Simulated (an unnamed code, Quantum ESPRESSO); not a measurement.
## RbCl (Pm-3m): phonons by linear response

How does RbCl (Pm-3m) vibrate, and is this structure a minimum?

Method: DFT LDA, scalar-relativistic, plane waves, GBRV ultrasoft pseudopotentials, in Quantum ESPRESSO 7.5.

## 1. The structure

It takes space group Pm-3m (No. 221, cubic). Conventional cell: a = 3.936 Å, b = 3.936 Å, c = 3.936 Å, α = 90.00°, β = 90.00°, γ = 90.00°. Nearest to Rb lie 8 Cl at 3.41 Å. Cl has 8 Rb at 3.41 Å nearest. Farther neighbours and most contacts between anions are not listed.

## 2. A probe with smearing

Before anything dear is run, a loose run with smearing shows whether this is a metal and how far the cell is from rest.

File probe.in:

```
&control
   calculation = 'scf'
   prefix = 'x'
   outdir = './tmp'
   pseudo_dir = './pseudo'
   tprnfor = .true.
   tstress = .true.
   verbosity = 'high'
/
&system
   ibrav = 1
   celldm(1) = 7.4379063
   nat = 2
   ntyp = 2
   ecutwfc = 40.0
   ecutrho = 240.0
   occupations = 'smearing'
   smearing = 'gaussian'
   degauss = 0.01
/
&electrons
   conv_thr = 1.0d-07
   mixing_beta = 0.7
   electron_maxstep = 100
/
ATOMIC_SPECIES
 Rb     85.4678  Rb.upf
 Cl     35.4500  Cl.upf
ATOMIC_POSITIONS crystal
 Rb     0.000000000   0.000000000   0.000000000
 Cl     0.500000000   0.500000000   0.500000000
K_POINTS automatic
 4 4 4 0 0 0
```

Command:

```
> OMP_NUM_THREADS=1 mpirun -n 4 pw.x -nk 4 -in probe.in > probe.out
```

The log of the run:

```text
[banners, grids, parts of the stress and lines that vanish by symmetry left out]
Program PWSCF v.7.5
     bravais-lattice index     =            1
     lattice parameter (alat)  =       7.4379  a.u.
[...]
kinetic-energy cutoff     =      40.0000  Ry
     charge density cutoff     =     240.0000  Ry
     scf convergence threshold =      1.0E-07
[...]
Exchange-correlation=  SLA  PZ   NOGX NOGC
                           (   1   1   0   0   0   0   0)
[...]
48 Sym. Ops., with inversion, found
[...]
(     0          1          0      )
                  (     0          0          1      )
[...]
(  0.0000000  1.0000000  0.0000000 )
                  (  0.0000000  0.0000000  1.0000000 )
[...]
(     0         -1          0      )
                  (     0          0          1      )
[...]
(  0.0000000 -1.0000000  0.0000000 )
[...]
(     0          0          1      )
                  (     1          0          0      )
[...]
( -1.0000000  0.0000000  0.0000000 )
                  (  0.0000000  1.0000000  0.0000000 )
[...]
number of k points=    10  Gaussian smearing, width (Ry)=  0.0100
[...]
End of self-consistent calculation
[...]
the Fermi energy is     5.1072 ev
!    total energy              =     -86.83588972 Ry
[...]
convergence has been achieved in   6 iterations
[...]
atom    1 type  1   force =     0.00000000    0.00000000    0.00000000
     atom    2 type  2   force =     0.00000000    0.00000000    0.00000000
[...]
Total force =     0.000000     Total SCF correction =     0.000000
[...]
total   stress  (Ry/bohr**3)                   (kbar)     P=      -23.42
[...]
XML data file, charge density, pseudopotentials, collected wavefunctions

   JOB DONE.
```

Wall time 2.3 s (4 MPI ranks of Arm Neoverse V1, shared host).

Numbers from this step:

| Item | Value |
| --- | --- |
| volume per atom | 30.49 Å³ |
| pressure | -2.342 GPa |
| gap on the k-mesh | 4.522 eV |

A gap of 4.5 eV opens on this mesh, so the crystal is taken as an insulator; the start stands at -2.3 GPa.

## 3. Relaxing the cell and atoms

The harmonic expansion starts where the forces on the atoms vanish, and stress shifts the frequencies, so cell and atoms are relaxed with tight thresholds.

File relax.in:

```
&control
   calculation = 'vc-relax'
   prefix = 'x'
   outdir = './tmp'
   pseudo_dir = './pseudo'
   tprnfor = .true.
   tstress = .true.
   forc_conv_thr = 2.0d-05
   etot_conv_thr = 1.0d-07
   nstep = 40
/
&system
   ibrav = 1
   celldm(1) = 7.4379063
   nat = 2
   ntyp = 2
   ecutwfc = 40.0
   ecutrho = 240.0
   occupations = 'fixed'
   nbnd = 10
/
&electrons
   conv_thr = 1.0d-11
   mixing_beta = 0.7
   electron_maxstep = 100
/
&ions
/
&cell
   press_conv_thr = 0.1
/
ATOMIC_SPECIES
 Rb     85.4678  Rb.upf
 Cl     35.4500  Cl.upf
ATOMIC_POSITIONS crystal
 Rb     0.000000000   0.000000000   0.000000000
 Cl     0.500000000   0.500000000   0.500000000
K_POINTS automatic
 6 6 6 0 0 0
```

Command:

```
> OMP_NUM_THREADS=1 mpirun -n 4 pw.x -nk 4 -in relax.in > relax.out
```

The log of the run:

```text
[banners, grids, parts of the stress and lines that vanish by symmetry left out]
[banner, memory and clock lines left out]
Program PWSCF v.7.5

[...]
kinetic-energy cutoff     =      40.0000  Ry
     charge density cutoff     =     240.0000  Ry
     scf convergence threshold =      1.0E-11
[...]
energy convergence thresh.=      1.0E-07
     force convergence thresh. =      2.0E-05
     press convergence thresh. =      1.0E-01
     Exchange-correlation=  SLA  PZ   NOGX NOGC
                           (   1   1   0   0   0   0   0)
[...]
48 Sym. Ops., with inversion, found
[...]
number of k points=    20
[...]
End of self-consistent calculation
[...]
highest occupied, lowest unoccupied level (ev):     2.4230    6.9459
!    total energy              =     -86.83600320 Ry
[...]
convergence has been achieved in   9 iterations
[...]
atom    1 type  1   force =     0.00000000    0.00000000    0.00000000
     atom    2 type  2   force =     0.00000000    0.00000000    0.00000000
     Total force =     0.000000     Total SCF correction =     0.000000
[...]
total   stress  (Ry/bohr**3)                   (kbar)     P=      -23.73
[...]
number of bfgs steps    =   0
[...]
CELL_PARAMETERS (alat=  7.43790630)
[...]
ATOMIC_POSITIONS (crystal)
Rb               0.0000000000        0.0000000000        0.0000000000
Cl               0.5000000000        0.5000000000        0.5000000000
[...]
New effective cutoffs (rho, wfc):  241.72   40.31
[...]
End of self-consistent calculation
[...]
highest occupied, lowest unoccupied level (ev):     2.5235    7.1004
!    total energy              =     -86.83677395 Ry
[...]
convergence has been achieved in   7 iterations
[...]
atom    1 type  1   force =     0.00000000    0.00000000    0.00000000
     atom    2 type  2   force =     0.00000000    0.00000000    0.00000000
     Total force =     0.000000     Total SCF correction =     0.000000
[...]
total   stress  (Ry/bohr**3)                   (kbar)     P=      -21.98
[...]
number of bfgs steps    =   1
[...]
WARNING: bfgs curvature condition failed, Theta= 0.871
[...]
CELL_PARAMETERS (alat=  7.43790630)
[...]
ATOMIC_POSITIONS (crystal)
Rb               0.0000000000        0.0000000000        0.0000000000
Cl               0.5000000000        0.5000000000        0.5000000000
[...]
New effective cutoffs (rho, wfc):  244.68   40.80
[...]
End of self-consistent calculation
[...]
highest occupied, lowest unoccupied level (ev):     2.6779    7.3386
!    total energy              =     -86.83778920 Ry
[...]
convergence has been achieved in  10 iterations
[...]
atom    1 type  1   force =     0.00000000    0.00000000    0.00000000
     atom    2 type  2   force =     0.00000000    0.00000000    0.00000000
     Total force =     0.000000     Total SCF correction =     0.000000
[...]
total   stress  (Ry/bohr**3)                   (kbar)     P=      -19.09
[...]
number of bfgs steps    =   2
[...]
CELL_PARAMETERS (alat=  7.43790630)
[...]
ATOMIC_POSITIONS (crystal)
[...]
New effective cutoffs (rho, wfc):  249.23   41.56
[...]
End of self-consistent calculation
[...]
convergence has been achieved in  10 iterations
[...]
atom    1 type  1   force =     0.00000000    0.00000000    0.00000000
     atom    2 type  2   force =     0.00000000    0.00000000    0.00000000
     Total force =     0.000000     Total SCF correction =     0.000000
[...]
total   stress  (Ry/bohr**3)                   (kbar)     P=       -4.89
[...]
number of bfgs steps    =   4
[...]
CELL_PARAMETERS (alat=  7.43790630)
[...]
ATOMIC_POSITIONS (crystal)
[...]
New effective cutoffs (rho, wfc):  260.01   43.36
[...]
highest occupied, lowest unoccupied level (ev):     3.5016    8.6243
!    total energy              =     -86.84016549 Ry
[...]
convergence has been achieved in   9 iterations
[...]
atom    1 type  1   force =     0.00000000    0.00000000    0.00000000
     atom    2 type  2   force =     0.00000000    0.00000000    0.00000000
     Total force =     0.000000     Total SCF correction =     0.000000
[...]
total   stress  (Ry/bohr**3)                   (kbar)     P=        0.70
[...]
number of bfgs steps    =   5
[...]
CELL_PARAMETERS (alat=  7.43790630)
[...]
ATOMIC_POSITIONS (crystal)
[...]
New effective cutoffs (rho, wfc):  259.55   43.28
[...]
highest occupied, lowest unoccupied level (ev):     3.4761    8.5841
!    total energy              =     -86.84016772 Ry
[...]
convergence has been achieved in   9 iterations
[...]
atom    1 type  1   force =     0.00000000    0.00000000    0.00000000
     atom    2 type  2   force =     0.00000000    0.00000000    0.00000000
     Total force =     0.000000     Total SCF correction =     0.000000
[...]
total   stress  (Ry/bohr**3)                   (kbar)     P=       -0.03
[...]
number of bfgs steps    =   6
[...]
CELL_PARAMETERS (alat=  7.43790630)
[...]
ATOMIC_POSITIONS (crystal)
[...]
New effective cutoffs (rho, wfc):  259.56   43.28
[...]
End of self-consistent calculation
[...]
highest occupied, lowest unoccupied level (ev):     3.4770    8.5856
!    total energy              =     -86.84016772 Ry
[...]
convergence has been achieved in   4 iterations
[...]
atom    1 type  1   force =     0.00000000    0.00000000    0.00000000
     atom    2 type  2   force =     0.00000000    0.00000000    0.00000000
     Total force =     0.000000     Total SCF correction =     0.000000
[...]
total   stress  (Ry/bohr**3)                   (kbar)     P=       -0.00
[...]
bfgs converged in   8 scf cycles and   7 bfgs steps
[...]
End of BFGS Geometry Optimization
     Final enthalpy           =     -86.8401677240 Ry
     File ./tmp/x.bfgs deleted, as requested
[...]
CELL_PARAMETERS (alat=  7.43790630)
[...]
ATOMIC_POSITIONS (crystal)
Rb               0.0000000000        0.0000000000        0.0000000000
Cl               0.5000000000        0.5000000000        0.5000000000
[...]
Final scf calculation at the relaxed structure.
[...]
kinetic-energy cutoff     =      40.0000  Ry
     charge density cutoff     =     240.0000  Ry
     scf convergence threshold =      1.0E-13
[...]
press convergence thresh. =      1.0E-01
     Exchange-correlation=  SLA  PZ   NOGX NOGC
                           (   1   1   0   0   0   0   0)
[...]
48 Sym. Ops., with inversion, found
[...]
number of k points=    20
[...]
End of self-consistent calculation
[...]
highest occupied, lowest unoccupied level (ev):     3.4770    8.5856
!    total energy              =     -86.84015979 Ry
[...]
convergence has been achieved in  12 iterations
[...]
atom    1 type  1   force =     0.00000000    0.00000000    0.00000000
     atom    2 type  2   force =     0.00000000    0.00000000    0.00000000
     Total force =     0.000000     Total SCF correction =     0.000000
[...]
total   stress  (Ry/bohr**3)                   (kbar)     P=        0.02
[...]
XML data file, charge density, pseudopotentials, collected wavefunctions
```

The job ended after 20 s (4 MPI ranks).

Relaxation path:

```csv
step,energy less that of the first step (eV),largest force (eV/Å),pressure (GPa),volume (Å³)
1,0.0000,0.0000,-2.37,60.98
2,-0.0105,0.0000,-2.20,60.24
3,-0.0243,0.0000,-1.91,59.15
4,-0.0409,0.0000,-1.41,57.54
5,-0.0552,0.0000,-0.49,55.18
6,-0.0566,0.0000,0.07,54.00
7,-0.0567,0.0000,0.00,54.14
8,-0.0567,0.0000,0.00,54.14
9,-0.0566,0.0000,0.00,54.14
```

```csv
"conventional cell, symmetrised",before,after,change
a (Å),3.936,3.783,-3.9 %
b (Å),3.936,3.783,-3.9 %
c (Å),3.936,3.783,-3.9 %
volume (Å³/atom),30.49,27.07,-11.2 %
```

The relaxed structure:

```
CELL_PARAMETERS angstrom
3.78294 0.00000 0.00000
0.00000 3.78294 0.00000
0.00000 0.00000 3.78294
ATOMIC_POSITIONS crystal
Rb 0.00000 0.00000 0.00000
Cl 0.50000 0.50000 0.50000
```

The last row of the table of steps is pw.x's closing run on a basis chosen anew for the final cell, so its energy can jump.

This step gave:

```yaml
volume_per_atom: 27.07 Å³
pressure: 0.002 GPa
gap_on_the_k_mesh: 5.109 eV
```

The volume changes by -11.2 % from the cell with which this run began.

## 4. Ground state

Perturbation theory inherits every error of the wavefunctions, so the threshold is set near the limit of the arithmetic. With a gap, occupations are fixed, which also allows the response to an electric field.

File scf.in:

```
&control
   calculation = 'scf'
   prefix = 'x'
   outdir = './tmp'
   pseudo_dir = './pseudo'
   tprnfor = .true.
   tstress = .true.
/
&system
   ibrav = 1
   celldm(1) = 7.14872416
   nat = 2
   ntyp = 2
   ecutwfc = 40.0
   ecutrho = 240.0
   occupations = 'fixed'
   nbnd = 10
/
&electrons
   conv_thr = 1.0d-12
   mixing_beta = 0.7
   electron_maxstep = 100
/
ATOMIC_SPECIES
 Rb     85.4678  Rb.upf
 Cl     35.4500  Cl.upf
ATOMIC_POSITIONS crystal
 Rb     0.000000000   0.000000000   0.000000000
 Cl     0.500000000   0.500000000   0.500000000
K_POINTS automatic
 6 6 6 0 0 0
```

Command:

```
> OMP_NUM_THREADS=1 mpirun -n 4 pw.x -nk 4 -in scf.in > scf.out
```

The log of the run:

```text
[banners, grids, parts of the stress and lines that vanish by symmetry left out]
[banner, memory and clock lines left out]
Program PWSCF v.7.5

[...]
kinetic-energy cutoff     =      40.0000  Ry
     charge density cutoff     =     240.0000  Ry
     scf convergence threshold =      1.0E-12
[...]
Exchange-correlation=  SLA  PZ   NOGX NOGC
                           (   1   1   0   0   0   0   0)
[...]
48 Sym. Ops., with inversion, found
[...]
number of k points=    20
[...]
End of self-consistent calculation
[...]
highest occupied, lowest unoccupied level (ev):     3.4770    8.5856
!    total energy              =     -86.84015979 Ry
[...]
convergence has been achieved in  10 iterations
[...]
atom    1 type  1   force =     0.00000000    0.00000000    0.00000000
     atom    2 type  2   force =     0.00000000    0.00000000    0.00000000
     Total force =     0.000000     Total SCF correction =     0.000000
[...]
total   stress  (Ry/bohr**3)                   (kbar)     P=        0.02
[...]
XML data file, charge density, pseudopotentials, collected wavefunctions
```

Wall time 3.2 s (4 MPI ranks); 12 s of CPU time.

The cell stands at 0.002 GPa, close enough for phonons.

(Continued in part 2 of 4.)

[Host names and launcher messages were left out of these logs when they were recorded.]

[Logs are printed without paths, hosts, clocks, repeated set-up lines and the standing remarks that a program may print on its own settings, such as how far it seeks lower states.]

[Hosts, paths, dates, database ids (printed as entryN), source tags and the programs' standing remarks are cut or masked in the printed files.]
